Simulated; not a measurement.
# ZrS3 (layers cut from the bulk crystal): the gap up the ladder of methods, part 2 of 2

Aim: the gap of ZrS3 (layers cut from the bulk crystal) at several levels of theory on one structure, with the time that each takes.

Density functionals, hybrids and G0W0, plane waves, PAW. Known limits of the many-body steps: finite bands, screening cutoff and k mesh; no spin-orbit coupling in G0W0; screening cutoff under 40 eV in some runs; crude mesh.

So far. Step 5 (PBE0 on the 2×4×1 mesh): Over mesh and listed points the gap is 2.677 eV, from k = (0.200, 0.000, 0.000) to k = Γ. The least direct gap found is 2.779 eV, at k = Γ. On the 2×4×1 mesh alone the same run gives 2.779 eV, so that mesh misses an edge of PBE0: 2.779 − 2.677 = +0.102 eV. PBE0 against HSE06: 2.677 − 1.965 = +0.712 eV, with the same mesh, files and cutoff, and both edges at the same k points. The program's warnings for this run: xc potential rough in thin density.

In doubt: masses and optical values from hybrid runs of this build are listed as unsure (step 7), which bears on the screening that GW takes from such a start.

### 7. G0W0@HSE06, 4×4×1 mesh, 205 empty bands, screening to 27 eV, PAW set soft_1 files

This step: G0W0 on HSE06, plane waves, PAW; PAW set soft_1.

input.yaml

```yaml
crystal:
  lattice:
    - [5.1089150974, 0.0, 0.0]
    - [0.0, 3.6117255699, 0.0]
    - [0.0, 0.0, 35.0]
  atoms:
    - { symbol: S, position: [0.8797050405, 0.75, 0.4157872515] }
    - { symbol: S, position: [0.4714491674, 0.75, 0.4158064238] }
    - { symbol: Zr, position: [0.6756376397, 0.25, 0.4605983688] }
    - { symbol: S, position: [0.175629567, 0.25, 0.4859499107] }
    - { symbol: S, position: [0.675641243, 0.75, 0.5140500893] }
    - { symbol: Zr, position: [0.1756331703, 0.75, 0.5394016312] }
    - { symbol: S, position: [0.3798216426, 0.25, 0.5841935762] }
    - { symbol: S, position: [0.9715657695, 0.25, 0.5842127485] }
  periodic: [true, true, false]
kpoints:
  mp_grid: { grid: [4, 4, 1] }
hamiltonian:
  xc: hse06
  pseudopotentials: { kind: paw, paw: { folder: soft_1 } }
scf:
  occupations: { method: fixed }
gw:
  n_empty_bands: 205
  ecut_chi: 27.0
  qp_bands: [v2, c2]
  qp_kpoints: band_edges
  screening: { model: contour_deformation }
```

Command:

```
$ dft run input.yaml --threads 4 --pin off --max-ram 17510MiB --backend cpu --events-out ev --progress --plain --runs-dir out
```

Numbers of over 12 decimals in the logs are rounded to 6 here.

Log:

```text
[...]
Crystal: 8 atoms, lattice volume = 645.820 Å³
Basis set: ecut = 420 eV, 12585 PW (Γ)
Bands: 38, of which v1, the nominal top of the filled ones, is band 30 counted from 1 (29 counted from 0)
Symmetry: 4 space group operations
[...]
k-points: 9 of 16
[...]
SCF iter   7: F=-13789.865145 eV  HF=-13789.865185 eV  |F-HF|=3.99e-5  |Δ(HF+E_count)|=   3.34e-4  Δρ=1.02e-4  dr2=7.68e-5  ethr=1.38e-6  ⟨swp⟩=4.3  Hψ=1100  notcnv=0  defer=1
[...]
3    31     -4.3618    -9.1522    -3.6326   -13.7878  0.7993    -3.3415    -3.3588  root
     3    32     -4.0399    -9.4406    -3.8021   -14.2864  0.7948    -2.9762    -2.9962  root
     6    29     -6.8316   -18.2492     2.1754   -16.3690  0.7931    -6.5375    -6.5363  root
     6    30     -6.8312   -18.2491     2.1754   -16.3690  0.7931    -6.5371    -6.5359  root
     6    31     -4.2009    -9.4340    -3.4315   -13.9094  0.7978    -3.1381    -3.1571  root
     6    32     -4.2003    -9.4335    -3.4325   -13.9099  0.7978    -3.1375    -3.1565  root
[key lines of the parts left out:]
Free energy (F): -13798.215953 eV
Fermi energy:    -6.613912 eV
```

Wall time 16 min (4 threads of Arm Neoverse V2, shared host); peak memory 13 GiB; 61 min of CPU time.

Numbers from this step:

```yaml
bands_summed: 235
plane_waves_in_the_screening_matrix: 219
g0w0_gap_over_the_corrected_points: 2.610 eV
k_of_the_valence_top: 0.25, 0, 0
k_of_the_conduction_bottom: 0, 0, 0
starting_gap_on_the_mesh: 1.977 eV
z_at_the_valence_top: 0.7957
z_at_the_conduction_bottom: 0.8026
least_direct_g0w0_gap_over_the_corrected_points: 2.648 eV
```

Over 3 of 9 irreducible mesh points the G0W0 gap is 2.610 eV, from k = (0.250, 0.000, 0.000) to k = Γ. The HSE06 gap of this run on the mesh is 1.977 eV. The two states that bound the G0W0 gap lie that far apart at the start, so the correction of the gap is 2.610 − 1.977 = +0.633 eV. G0W0@HSE06 against G0W0@PBE with 235 bands (a further run, in the table below): 2.610 − 2.110 = +0.500 eV, with the same mesh, files and cutoffs, and both edges at the same k points. The program doubts an edge level of G0W0@PBE with 235 bands (4×4×1, soft_1 PAW).

### 8. Gap and time by level

Each gap is the least one over the points named; times are wall times on shared hosts, not benchmarks. A G0W0 time includes the run's own self-consistent start. Runs with listed points see these and the mesh alone, so an edge that moves elsewhere is missed. Rows marked * are further runs, not shown as steps, whose inputs differ from the G0W0 step on the same start in the columns given; solver thresholds can differ too. Rows marked ? have an edge level that the program doubts.

```
     level   mesh       files, cutoff  bands summed, screening                           points  gap (eV)            valence top  conduction bottom  least direct gap (eV)     time
       PBE  4×6×1  soft_1 PAW, 420 eV                        -                    mesh and path     1.086  (0.200, 0.000, 0.000)                  Γ                  1.179     15 s
   PBE+SOC  4×6×1  soft_1 PAW, 420 eV                        -                    mesh and path     1.085  (0.200, 0.000, 0.000)                  Γ                  1.158  2.3 min
     HSE06  2×4×1  soft_1 PAW, 420 eV                        -           mesh and listed points     1.965  (0.200, 0.000, 0.000)                  Γ                  2.056  2.8 min
      PBE0  2×4×1  soft_1 PAW, 420 eV                        -           mesh and listed points     2.677  (0.200, 0.000, 0.000)                  Γ                  2.779  3.3 min
 G0W0@PBE*  4×4×1  soft_1 PAW, 420 eV             102, 13.5 eV   3 of 9 irreducible mesh points     2.410  (0.250, 0.000, 0.000)                  Γ                  2.441     32 s
G0W0@PBE*?  4×4×1  soft_1 PAW, 420 eV               235, 27 eV   3 of 9 irreducible mesh points     2.110  (0.250, 0.000, 0.000)                  Γ                  2.149     69 s
  G0W0@PBE  4×4×1  soft_1 PAW, 420 eV               472, 45 eV   3 of 9 irreducible mesh points     2.140  (0.250, 0.000, 0.000)                  Γ                  2.193  3.8 min
 G0W0@PBE*  4×4×1  soft_1 PAW, 420 eV             843, 67.5 eV   3 of 9 irreducible mesh points     2.199  (0.250, 0.000, 0.000)                  Γ                  2.257   12 min
 G0W0@PBE*  4×6×1  soft_1 PAW, 420 eV               235, 27 eV  6 of 12 irreducible mesh points     2.221  (0.250, 0.000, 0.000)                  Γ                  2.268  2.3 min
 G0W0@PBE*  2×2×1  soft_1 PAW, 420 eV               235, 27 eV    all 4 irreducible mesh points     1.814                      Γ                  Γ                  1.814     23 s
G0W0@HSE06  4×4×1  soft_1 PAW, 420 eV               235, 27 eV   3 of 9 irreducible mesh points     2.610  (0.250, 0.000, 0.000)                  Γ                  2.648   16 min
```

### 9. What came out

```
PBE, over mesh and path                                          : 1.086 eV
PBE+SOC, over mesh and path                                      : 1.085 eV
HSE06, over mesh and listed points                               : 1.965 eV
PBE0, over mesh and listed points                                : 2.677 eV
G0W0@PBE (472 bands, 4×4×1), over 3 of 9 irreducible mesh points : 2.140 eV
G0W0@HSE06, over 3 of 9 irreducible mesh points                  : 2.610 eV
known limits                                                     : finite bands, screening cutoff and k mesh; no spin-orbit coupling in G0W0; screening cutoff under 40 eV in some runs; crude mesh
```

**Reading.** The rows run from 1.085 eV (PBE+SOC) to 2.677 eV (PBE0). They differ in mesh, bands and screening cutoff of G0W0 and the points over which the gap was sought as well as in level, so only pairs that share these are like for like. PBE+SOC against PBE: 1.085 − 1.086 = −0.001 eV, with the same mesh, set of files (read in its fully relativistic form for the spin-orbit run) and cutoff, and both edges at the same k points. PBE0 against HSE06: 2.677 − 1.965 = +0.712 eV, with the same mesh, files and cutoff, and both edges at the same k points. G0W0@HSE06 against G0W0@PBE with 235 bands: 2.610 − 2.110 = +0.500 eV, with the same mesh, files and cutoffs, and both edges at the same k points. The program doubts an edge level of G0W0@PBE with 235 bands (4×4×1, soft_1 PAW). G0W0@PBE (472 bands, 4×4×1) moves the gap of its own start on the mesh by 2.140 − 1.093 = +1.047 eV, between the same two levels. Over mesh and path, PBE puts the valence top at k = (0.200, 0.000, 0.000), where no G0W0 correction was computed. The G0W0 gap over the whole zone is therefore not known from this run; at its settings it can only be equal to or under the 2.140 eV found, and no correction is carried over from another point. For the start itself the gap is 1.086 eV over mesh and path and 1.093 eV on the mesh of the G0W0 run, in runs that differ in mesh (4×6×1 and 4×4×1). G0W0@HSE06 moves the gap of its own start on the mesh by 2.610 − 1.977 = +0.633 eV, between the same two levels. Over mesh and listed points, HSE06 puts the valence top at k = (0.200, 0.000, 0.000), where no G0W0 correction was computed. The G0W0 gap over the whole zone is therefore not known from this run; at its settings it can only be equal to or under the 2.610 eV found, and no correction is carried over from another point. For the start itself the gap is 1.965 eV over mesh and listed points and 1.977 eV on the mesh of the G0W0 run, in runs that differ in mesh (2×4×1 and 4×4×1). What spin-orbit coupling does to the G0W0 levels was not computed, so no sum with the G0W0 gap is formed. For G0W0@PBE: from 102 bands and 13.5 eV to 843 bands and 67.5 eV the gap moves by 2.199 − 2.410 = −0.211 eV (rung by rung 2.410, 2.110, 2.140, 2.199 eV); bands and screening cutoff rise together, so their parts are not told apart. An edge row is in doubt in the run with 235 bands, so no limit is drawn and it is not known. The other G0W0 rows are shown at one basis each (235 bands), so their distance from the limit is not known here. With the 4×6×1 mesh in place of the 4×4×1 mesh and all else as in the G0W0@PBE row with 235 bands, the gap differs by 2.221 − 2.110 = +0.111 eV, and that of the start by 1.098 − 1.093 = +0.005 eV. The program doubts an edge level of G0W0@PBE with 235 bands (4×4×1, soft_1 PAW). With the 2×2×1 mesh in place of the 4×4×1 mesh and all else as in the G0W0@PBE row with 235 bands, the gap differs by 1.814 − 2.110 = −0.296 eV, and that of the start by 1.154 − 1.093 = +0.061 eV; an edge lies at another k point, so this need not be the shift of one pair of states. The program doubts an edge level of G0W0@PBE with 235 bands (4×4×1, soft_1 PAW). The G0W0 runs are scalar-relativistic. G0W0 is shown with one set of atomic data (soft_1 PAW), so the error from the files is not known here. A screening cutoff under 40 eV is crude: G0W0@HSE06 with 235 bands at 27 eV, G0W0@PBE with 102 bands at 13.5 eV and G0W0@PBE with 235 bands at 27 eV. The 2×2×1 mesh is crude for this cell: the images of its supercell lie only 7 Å apart.

[Paths, hosts, dates, memory and timing lines, banners, echoed tables and standing remarks are left out of the program output.]

[Logs are printed without paths, hosts, clocks, repeated set-up lines and the standing remarks that a program may print on its own settings, such as how far it seeks lower states.]

[Runs of the session that timed out or met a known fault of the program may be left out.]

[Cells called generated may have been cut or substituted from an entry of the Crystallography Open Database or the Materials Project.]

[Hosts, paths, dates, database ids (printed as entryN), source tags and the programs' standing remarks are cut or masked in the printed files.]
